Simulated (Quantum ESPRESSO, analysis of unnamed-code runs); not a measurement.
## N_C in SiC (P6_3mc): configuration coordinates (+1/0) (Quantum ESPRESSO)

How strongly does a change of charge (+1/0) at N_C couple to the lattice of SiC (P6_3mc)? Model: a cell of 108 host atoms with 1 C taken out and 1 N put in.

Program: Quantum ESPRESSO 7.5. Level of theory: Quantum ESPRESSO plane-wave DFT, PBE, GBRV 1.5 PBE potentials; two charge states of a defect supercell and the line between their minima. Results are calculated unless marked as measured.

### Step 1. Starting point

The cell holds 108 atoms: 54 Si, 53 C and 1 N. Cell: a = 9.282 Å, b = 9.282 Å, c = 15.181 Å, α = 90.0°, β = 90.0°, γ = 120.0°. It derives from SiC. Nearest the centre at fractional (0.556, 0.444, 0.542): N59 at 0.03 Å, Si89 at 1.88 Å, Si51 at 1.89 Å, Si101 at 1.90 Å, Si53 at 1.91 Å, C23 at 3.08 Å, C57 at 3.09 Å, C93 at 3.09 Å. The cell carries charge +1.

The host's cell was relaxed beforehand at this level; the supercell's shortest repeat is 9.3 Å, and it is sampled at the zone centre.

### Step 2. Relaxation at charge +1

Each charge is relaxed from slightly displaced atoms, without symmetry and at a held total moment; a net charge is offset by a uniform background.

File pw.in:

```
&CONTROL
  calculation = 'relax'
  prefix = 'pwscf'
  outdir = './tmp'
  pseudo_dir = './pseudo'
  tprnfor = .true.
  disk_io = 'low'
  nstep = 90
  forc_conv_thr = 0.00047
  etot_conv_thr = 0.0001
/
&SYSTEM
  ibrav = 0
  nat = 108
  ntyp = 3
  ecutwfc = 45
  ecutrho = 360
  nbnd = 224
  occupations = 'smearing'
  smearing = 'fd'
  degauss = 0.00073499
  tot_charge = 1
  nosym = .true.
/
&ELECTRONS
  conv_thr = 1d-07
  electron_maxstep = 100
  mixing_beta = 0.5
/
&IONS
  ion_dynamics = 'bfgs'
/
ATOMIC_SPECIES
Si    28.0850 si_pbe_v1.uspp.F.UPF
C     12.0110 c_pbe_v1.2.uspp.F.UPF
N     14.0070 n_pbe_v1.2.uspp.F.UPF
CELL_PARAMETERS angstrom
   9.2819157601    0.0000000000    0.0000000000
  -4.6409578800    8.0383750116    0.0000000000
   0.0000000000    0.0000000000   15.1809864258
ATOMIC_POSITIONS crystal
Si     0.1113918349    0.2227796971    0.8327214848
Si     0.2203587673    0.1102626721    0.3320125302
Si     0.2235698717    0.1136120170    0.6660168522
[... 5 atom lines left out ...]
C      0.1111900158    0.2218734011    0.7055102660
[... 1 atom line left out ...]
C      0.2193036986    0.1102195991    0.5405467372
[... 3 atom lines left out ...]
Si     0.2203135178    0.4445865247    0.6678458143
[... 7 atom lines left out ...]
C      0.2247431869    0.4465814835    0.5402058417
[... 5 atom lines left out ...]
Si    -0.0013582722    0.6645877630    0.4997136999
[... 2 atom lines left out ...]
C      0.0016952463    0.6666565908    0.3749461866
[... 6 atom lines left out ...]
Si     0.5546287219    0.1091433902    0.6667599320
[... 1 atom line left out ...]
Si     0.3329262128   -0.0011028877    0.4996078882
[... 2 atom lines left out ...]
C      0.3337673880   -0.0015777387    0.3751394633
C      0.4432221620    0.2193544143    0.7092312776
[... 1 atom line left out ...]
C      0.5543873634    0.1092914282    0.5425990800
[... 2 atom lines left out ...]
Si     0.5562077725    0.4462469002    0.3330055201
Si     0.5541285635    0.4438348327    0.6659496387
[... 1 atom line left out ...]
Si     0.3303526867    0.3318277195    0.5013594220
[... 2 atom lines left out ...]
C      0.3306688334    0.3300471851    0.3750959243
C      0.4444732139    0.5556888706    0.7072536786
[... 1 atom line left out ...]
N      0.5526299030    0.4421751362    0.5428332003
[... 2 atom lines left out ...]
Si     0.5549264242    0.7774951754    0.3330143110
Si     0.5580917812    0.7790476434    0.6668812296
[... 1 atom line left out ...]
Si     0.3347638717    0.6664040979    0.5002605075
[... 2 atom lines left out ...]
C      0.3351867679    0.6675883680    0.3752329632
[... 2 atom lines left out ...]
C      0.5563189952    0.7793447491    0.5398893904
[... 9 atom lines left out ...]
C      0.7777275036    0.2236090657    0.7079155260
[... 4 atom lines left out ...]
Si     0.8884235658    0.4465542228    0.3331481018
Si     0.8889165778    0.4443446810    0.6665411332
[... 1 atom line left out ...]
Si     0.6654582207    0.3342870872    0.4990489945
[... 2 atom lines left out ...]
C      0.6685942158    0.3324682634    0.3751322801
C      0.7759512198    0.5506785272    0.7082444339
[... 1 atom line left out ...]
C      0.8882872931    0.4441118038    0.5426875204
[... 3 atom lines left out ...]
Si     0.8900726318    0.7779833193    0.6667161106
[... 1 atom line left out ...]
Si     0.6696283226    0.6677036074    0.4996673208
[... 2 atom lines left out ...]
C      0.6648120022    0.6665418997    0.3752330017
C      0.7769313957    0.8884648443    0.7077786219
[... 1 atom line left out ...]
C      0.8883334872    0.7794284555    0.5407521788
C      0.7801326479    0.8917335647    0.0412037329
K_POINTS gamma
```

On the command line:

```sh
OMP_NUM_THREADS=1 mpirun -n 4 pw.x -in pw.in > pw.out
```

The log of the run:

```text
[shortened: banners, details of potentials and solvers, and blank lines are left out]
     gamma-point specific algorithms are used
     one sub-group per band group will be used
     scalapack distributed-memory algorithm (size of sub-group:  2*  2 procs)
     bravais-lattice index     =            0
     lattice parameter (alat)  =      17.5403  a.u.
     unit-cell volume          =    7643.6797 (a.u.)^3
     number of atoms/cell      =          108
     number of atomic types    =            3
     number of electrons       =       432.00
     number of Kohn-Sham states=          224
     kinetic-energy cutoff     =      45.0000  Ry
     charge density cutoff     =     360.0000  Ry
     scf convergence threshold =      1.0E-07
     mixing beta               =       0.5000
     number of iterations used =            8  plain     mixing
     energy convergence thresh.=      1.0E-04
     force convergence thresh. =      4.7E-04
     Exchange-correlation= SLA  PW   PBE  PBE
                           (   1   4   3   4   0   0   0)
     nstep                     =           90
     crystal axes: (cart. coord. in units of alat)
               a(1) = (   1.000000   0.000000   0.000000 )
               a(2) = (  -0.500000   0.866025   0.000000 )
               a(3) = (   0.000000   0.000000   1.635545 )
     PseudoPot. # 1 for Si read from file:
     si_pbe_v1.uspp.F.UPF
     Pseudo is Ultrasoft + core correction, Zval =  4.0
[...]
PseudoPot. # 2 for C  read from file:
     c_pbe_v1.2.uspp.F.UPF
     Pseudo is Ultrasoft + core correction, Zval =  4.0
     PseudoPot. # 3 for N  read from file:
     n_pbe_v1.2.uspp.F.UPF
     Pseudo is Ultrasoft + core correction, Zval =  5.0
     atomic species   valence    mass     pseudopotential
     Si                4.00    28.08500     Si( 1.00)
     C                 4.00    12.01100     C ( 1.00)
     N                 5.00    14.00700     N ( 1.00)
     No symmetry found
     site n.     atom                  positions (alat units)
         1        Si     tau(   1) = (   0.0000020   0.1929329   1.3619531  )
         2        Si     tau(   2) = (   0.1652274   0.0954903   0.5430213  )
         3        Si     tau(   3) = (   0.1667639   0.0983909   1.0893002  )
         4        Si     tau(   4) = (  -0.0010027   0.1932417   0.2729001  )
[...]
number of k points=     1  Fermi-Dirac smearing, width (Ry)=  0.0007
                       cart. coord. in units 2pi/alat
        k(    1) = (   0.0000000   0.0000000   0.0000000), wk =   2.0000000
     Dense  grid:   440658 G-vectors     FFT dimensions: ( 108, 108, 180)
     Smooth grid:   155936 G-vectors     FFT dimensions: (  75,  75, 125)
     starting charge     432.9616, renormalised to     432.0000
     Self-consistent Calculation
     iteration #  1     ecut=    45.00 Ry     beta= 0.50
     total energy              =   -1142.91118856 Ry
     estimated scf accuracy    <      24.68231682 Ry
     iteration #  2     ecut=    45.00 Ry     beta= 0.50
     total energy              =   -1148.66682596 Ry
     estimated scf accuracy    <       1.02278384 Ry
     iteration #  3     ecut=    45.00 Ry     beta= 0.50
     total energy              =   -1148.70336057 Ry
     estimated scf accuracy    <       0.33078042 Ry
[...]
estimated scf accuracy    <       0.00000242 Ry
[... 62 further cycles ...]
     iteration #  5     ecut=    45.00 Ry     beta= 0.50
     total energy              =   -1148.83321171 Ry
     estimated scf accuracy    <       0.00000006 Ry
     iteration #  6     ecut=    45.00 Ry     beta= 0.50
     total energy              =   -1148.83321172 Ry
     estimated scf accuracy    <          5.3E-09 Ry
     iteration #  7     ecut=    45.00 Ry     beta= 0.50
     End of self-consistent calculation
          k = 0.0000 0.0000 0.0000 ( 19510 PWs)   bands (ev):
    -7.2249  -5.7942  -5.3836  -5.2548  -4.1719  -4.1709  -4.1053  -4.1046
    -4.0808  -3.9882  -3.8909  -3.8060  -3.6552  -3.6545  -3.6285  -3.6092
    -3.6084  -3.5924  -3.5787  -3.5776  -3.5552  -3.5542  -3.5398  -2.9798
    -2.3953  -2.3066  -2.3034  -2.3026  -2.2639  -2.2630  -2.2433  -2.2424
[...]
the Fermi energy is     9.9502 ev
!    total energy              =   -1148.83321172 Ry
     estimated scf accuracy    <          7.4E-10 Ry
     smearing contrib. (-TS)   =       0.00000000 Ry
     internal energy E=F+TS    =   -1148.83321172 Ry
     The total energy is F=E-TS. E is the sum of the following terms:
     one-electron contribution =     287.72440781 Ry
     hartree contribution      =     132.40906268 Ry
     xc contribution           =    -438.95293313 Ry
     ewald contribution        =   -1130.01374908 Ry
     convergence has been achieved in   7 iterations
     Forces acting on atoms (cartesian axes, Ry/au):
     atom    1 type  1   force =    -0.00000898   -0.00034013    0.00001605
     atom    2 type  1   force =     0.00013997   -0.00045941   -0.00011150
     atom    3 type  1   force =     0.00010487   -0.00010171    0.00012120
     atom    4 type  1   force =     0.00014989   -0.00004526    0.00001278
[...]
Total force =     0.003412     Total SCF correction =     0.000067
     Energy error            =      3.6E-05 Ry
     Gradient error          =      5.2E-04 Ry/Bohr
     number of scf cycles    =   9
     number of bfgs steps    =   8
     energy             old  =   -1148.8331758831 Ry
     energy             new  =   -1148.8332117168 Ry
     CASE: energy            _new < energy            _old
     new trust radius        =       0.0016086197 bohr
     new conv_thr            =       0.0000000010 Ry
ATOMIC_POSITIONS (crystal)
Si               0.1104970221        0.2220426318        0.8334948183
Si               0.2218800841        0.1104861777        0.3328437561
Si               0.2212296290        0.1108975683        0.6670168277
Si               0.1105039065        0.2220271687        0.1664610873
[...]
Self-consistent Calculation
     iteration #  1     ecut=    45.00 Ry     beta= 0.50
     total energy              =   -1148.83322478 Ry
     estimated scf accuracy    <       0.00000792 Ry
     iteration #  2     ecut=    45.00 Ry     beta= 0.50
     total energy              =   -1148.83322587 Ry
     estimated scf accuracy    <       0.00000162 Ry
     iteration #  3     ecut=    45.00 Ry     beta= 0.50
     total energy              =   -1148.83322624 Ry
     estimated scf accuracy    <       0.00000042 Ry
[...]
estimated scf accuracy    <       0.00000008 Ry
     iteration #  5     ecut=    45.00 Ry     beta= 0.50
     total energy              =   -1148.83322632 Ry
     estimated scf accuracy    <       0.00000002 Ry
     iteration #  6     ecut=    45.00 Ry     beta= 0.50
     total energy              =   -1148.83322632 Ry
     estimated scf accuracy    <          1.7E-09 Ry
     iteration #  7     ecut=    45.00 Ry     beta= 0.50
     End of self-consistent calculation
          k = 0.0000 0.0000 0.0000 ( 19510 PWs)   bands (ev):
    -7.2229  -5.7941  -5.3834  -5.2549  -4.1715  -4.1712  -4.1052  -4.1050
    -4.0809  -3.9879  -3.8909  -3.8059  -3.6552  -3.6547  -3.6278  -3.6094
    -3.6092  -3.5928  -3.5782  -3.5779  -3.5549  -3.5544  -3.5400  -2.9798
    -2.3953  -2.3061  -2.3030  -2.3029  -2.2638  -2.2635  -2.2429  -2.2427
[...]
the Fermi energy is     9.9503 ev
!    total energy              =   -1148.83322632 Ry
     estimated scf accuracy    <          2.5E-10 Ry
     smearing contrib. (-TS)   =       0.00000000 Ry
     internal energy E=F+TS    =   -1148.83322632 Ry
     The total energy is F=E-TS. E is the sum of the following terms:
     one-electron contribution =     287.72699079 Ry
     hartree contribution      =     132.40789509 Ry
     xc contribution           =    -438.95295601 Ry
     ewald contribution        =   -1130.01515620 Ry
     convergence has been achieved in   7 iterations
     Forces acting on atoms (cartesian axes, Ry/au):
     atom    1 type  1   force =    -0.00001703   -0.00019413   -0.00002427
     atom    2 type  1   force =     0.00005180   -0.00013866   -0.00014391
     atom    3 type  1   force =    -0.00010673   -0.00007758    0.00014168
     atom    4 type  1   force =     0.00012938    0.00002923    0.00007511
[...]
Total force =     0.002427     Total SCF correction =     0.000041
     Energy error            =      1.5E-05 Ry
     Gradient error          =      4.0E-04 Ry/Bohr
     bfgs converged in  10 scf cycles and   9 bfgs steps
     (criteria: energy <  1.0E-04 Ry, force <  4.7E-04 Ry/Bohr)
     End of BFGS Geometry Optimization
     Final energy             =   -1148.8332263225 Ry
Begin final coordinates
ATOMIC_POSITIONS (crystal)
Si               0.1104970221        0.2220426318        0.8334948183
Si               0.2218800841        0.1104861777        0.3328437561
Si               0.2212296290        0.1108975683        0.6670168277
Si               0.1105039065        0.2220271687        0.1664610873
[...]
End final coordinates
   JOB DONE.
```

It took 8.8 min on 4 MPI ranks of Arm Neoverse V2, shared host; peak memory 3.1 GiB.

Relaxation path:

| step | energy less that of the first step (eV) |
| --- | --- |
| 0 | 0.0000 |
| 1 | -0.7763 |
| 2 | -0.8836 |
| 3 | -0.9011 |
| 4 | -0.9109 |
| 5 | -0.9146 |
| 6 | -0.9171 |
| 7 | -0.9182 |
| 8 | -0.9187 |
| 9 | -0.9189 |

The atoms that moved most (Å):

| atom | dx | dy | dz | length |
| --- | --- | --- | --- | --- |
| C84 | 0.025 | 0.047 | 0.006 | 0.054 |
| C45 | -0.004 | 0.029 | -0.041 | 0.050 |
| Si51 | 0.008 | 0.004 | 0.044 | 0.045 |
| C93 | -0.014 | 0.034 | -0.025 | 0.044 |
| Si89 | 0.036 | -0.021 | 0.000 | 0.042 |
| C79 | -0.033 | 0.019 | -0.017 | 0.042 |
| Si17 | 0.008 | -0.037 | -0.016 | 0.041 |
| C7 | 0.025 | 0.019 | 0.024 | 0.039 |

Levels next to the filling edge at the end (bands from 1, the run's own zero):

| spin | band | energy (eV) | filled by count |
| --- | --- | --- | --- |
| both | 212 | 9.102 | yes |
| both | 213 | 9.102 | yes |
| both | 214 | 9.397 | yes |
| both | 215 | 9.436 | yes |
| both | 216 | 9.437 | yes |
| both | 217 | 11.683 | no |
| both | 218 | 12.113 | no |
| both | 219 | 12.113 | no |
| both | 220 | 12.157 | no |
| both | 221 | 12.168 | no |

First to last step the energy falls by 0.919 eV; the largest move, 0.05 Å, is that of C84.

### Step 3. Relaxation at charge 0

The state with one electron more starts from the ideal cell with other random displacements.

File pw.in:

```
&CONTROL
  calculation = 'relax'
  prefix = 'pwscf'
  outdir = './tmp'
  pseudo_dir = './pseudo'
  tprnfor = .true.
  disk_io = 'low'
  nstep = 90
  forc_conv_thr = 0.00047
  etot_conv_thr = 0.0001
/
&SYSTEM
  ibrav = 0
  nat = 108
  ntyp = 3
  ecutwfc = 45
  ecutrho = 360
  nbnd = 225
  occupations = 'smearing'
  smearing = 'fd'
  degauss = 0.00073499
  nspin = 2
  starting_magnetization(1) = 0.125
  starting_magnetization(2) = 0.125
  starting_magnetization(3) = 0.1
  tot_magnetization = 1
  nosym = .true.
/
&ELECTRONS
  conv_thr = 1d-07
  electron_maxstep = 100
  mixing_beta = 0.3
/
&IONS
  ion_dynamics = 'bfgs'
/
ATOMIC_SPECIES
Si    28.0850 si_pbe_v1.uspp.F.UPF
C     12.0110 c_pbe_v1.2.uspp.F.UPF
N     14.0070 n_pbe_v1.2.uspp.F.UPF
CELL_PARAMETERS angstrom
   9.2819157601    0.0000000000    0.0000000000
  -4.6409578800    8.0383750116    0.0000000000
   0.0000000000    0.0000000000   15.1809864258
ATOMIC_POSITIONS crystal
Si     0.1103175463    0.2225794453    0.8329903496
Si     0.2210465430    0.1119712081    0.3349838416
[... 48 atom lines left out ...]
Si     0.5553486230    0.4426317912    0.6653055032
[... 1 atom line left out ...]
Si     0.3336985709    0.3332753934    0.4998831387
[... 5 atom lines left out ...]
N      0.5562311082    0.4424329847    0.5412315774
[... 29 atom lines left out ...]
Si     0.6674090406    0.3335390433    0.5007080257
[... 11 atom lines left out ...]
Si     0.6657575932    0.6665916738    0.5006205189
[... 5 atom lines left out ...]
C      0.8864039487    0.7749368522    0.5425396898
C      0.7790362015    0.8898091833    0.0410438130
K_POINTS gamma
```

The log of the run:

```text
[shortened: banners, details of potentials and solvers, and blank lines are left out]
[banner, memory and clock lines left out]
     gamma-point specific algorithms are used
     one sub-group per band group will be used
     bravais-lattice index     =            0
     lattice parameter (alat)  =      17.5403  a.u.
     unit-cell volume          =    7643.6797 (a.u.)^3
     number of atoms/cell      =          108
     number of atomic types    =            3
     number of electrons       =       433.00 (up: 217.00, down: 216.00)
     number of Kohn-Sham states=          225
     kinetic-energy cutoff     =      45.0000  Ry
     charge density cutoff     =     360.0000  Ry
     scf convergence threshold =      1.0E-07
     mixing beta               =       0.3000
     number of iterations used =            8  plain     mixing
     energy convergence thresh.=      1.0E-04
     force convergence thresh. =      4.7E-04
     Exchange-correlation= SLA  PW   PBE  PBE
                           (   1   4   3   4   0   0   0)
     nstep                     =           90
     crystal axes: (cart. coord. in units of alat)
               a(1) = (   1.000000   0.000000   0.000000 )
               a(2) = (  -0.500000   0.866025   0.000000 )
               a(3) = (   0.000000   0.000000   1.635545 )
     PseudoPot. # 1 for Si read from file:
     si_pbe_v1.uspp.F.UPF
     Pseudo is Ultrasoft + core correction, Zval =  4.0
[...]
PseudoPot. # 2 for C  read from file:
     c_pbe_v1.2.uspp.F.UPF
     Pseudo is Ultrasoft + core correction, Zval =  4.0
     PseudoPot. # 3 for N  read from file:
     n_pbe_v1.2.uspp.F.UPF
[...]
number of bfgs steps    =   9
     energy             old  =   -1147.9761940635 Ry
     energy             new  =   -1147.9762113487 Ry
     CASE: energy            _new < energy            _old
     new trust radius        =       0.0016255357 bohr
[...]
ATOMIC_POSITIONS (crystal)
Si               0.1104935057        0.2220325947        0.8330408373
[...]
Self-consistent Calculation
     iteration #  1     ecut=    45.00 Ry     beta= 0.30
     total energy              =   -1147.97622454 Ry
     estimated scf accuracy    <       0.00000832 Ry
     total magnetization       =     1.00 Bohr mag/cell
[...]
iteration #  7     ecut=    45.00 Ry     beta= 0.30
[...]
k = 0.0000 0.0000 0.0000 ( 19510 PWs)   bands (ev):
    -6.9054  -5.8226  -5.4037  -5.2437  -4.1584  -4.1582  -4.1147  -4.1146
[...]
k = 0.0000 0.0000 0.0000 ( 19510 PWs)   bands (ev):
    -6.8296  -5.8126  -5.3935  -5.2253  -4.1414  -4.1411  -4.1051  -4.1050
[...]
the spin up/dw Fermi energies are    11.8802    9.9670 ev
!    total energy              =   -1147.97622452 Ry
     estimated scf accuracy    <          2.7E-10 Ry
[...]
total magnetization       =     1.00 Bohr mag/cell
     absolute magnetization    =     1.22 Bohr mag/cell
     convergence has been achieved in   7 iterations
     Forces acting on atoms (cartesian axes, Ry/au):
     atom    1 type  1   force =    -0.00005986   -0.00006699   -0.00001421
[...]
Total force =     0.002405     Total SCF correction =     0.000023
[...]
bfgs converged in  11 scf cycles and  10 bfgs steps
[...]
End of BFGS Geometry Optimization
     Final energy             =   -1147.9762245225 Ry
[...]
ATOMIC_POSITIONS (crystal)
Si               0.1104935057        0.2220325947        0.8330408373
```

Run time: 19 min. Hardware: 4 MPI ranks; peak memory 3.4 GiB.

Relaxation path:

| step | energy less that of the first step (eV) |
| --- | --- |
| 0 | 0.0000 |
| 1 | -0.7659 |
| 2 | -0.8863 |
| 3 | -0.9042 |
| 4 | -0.9156 |
| 5 | -0.9188 |
| 6 | -0.9212 |
| 7 | -0.9222 |
| 8 | -0.9226 |
| 9 | -0.9229 |
| 10 | -0.9230 |

The atoms that moved most (Å):

| atom | dx | dy | dz | length |
| --- | --- | --- | --- | --- |
| Si51 | -0.009 | 0.013 | 0.068 | 0.070 |
| C31 | 0.000 | 0.015 | -0.049 | 0.051 |
| C57 | 0.022 | 0.002 | -0.038 | 0.044 |
| Si18 | -0.038 | -0.002 | 0.013 | 0.041 |
| C84 | 0.033 | -0.004 | 0.022 | 0.039 |
| Si98 | 0.039 | -0.001 | -0.003 | 0.039 |
| Si53 | -0.033 | -0.018 | -0.005 | 0.038 |
| C58 | 0.036 | -0.008 | 0.008 | 0.038 |

(Part 1 of 2 ends here.)

[Logs are printed without paths, hosts, clocks, repeated set-up lines and the standing remarks that a program may print on its own settings, such as how far it seeks lower states.]

[Hosts, paths, dates, database ids (printed as entryN), source tags and the programs' standing remarks are cut or masked in the printed files.]
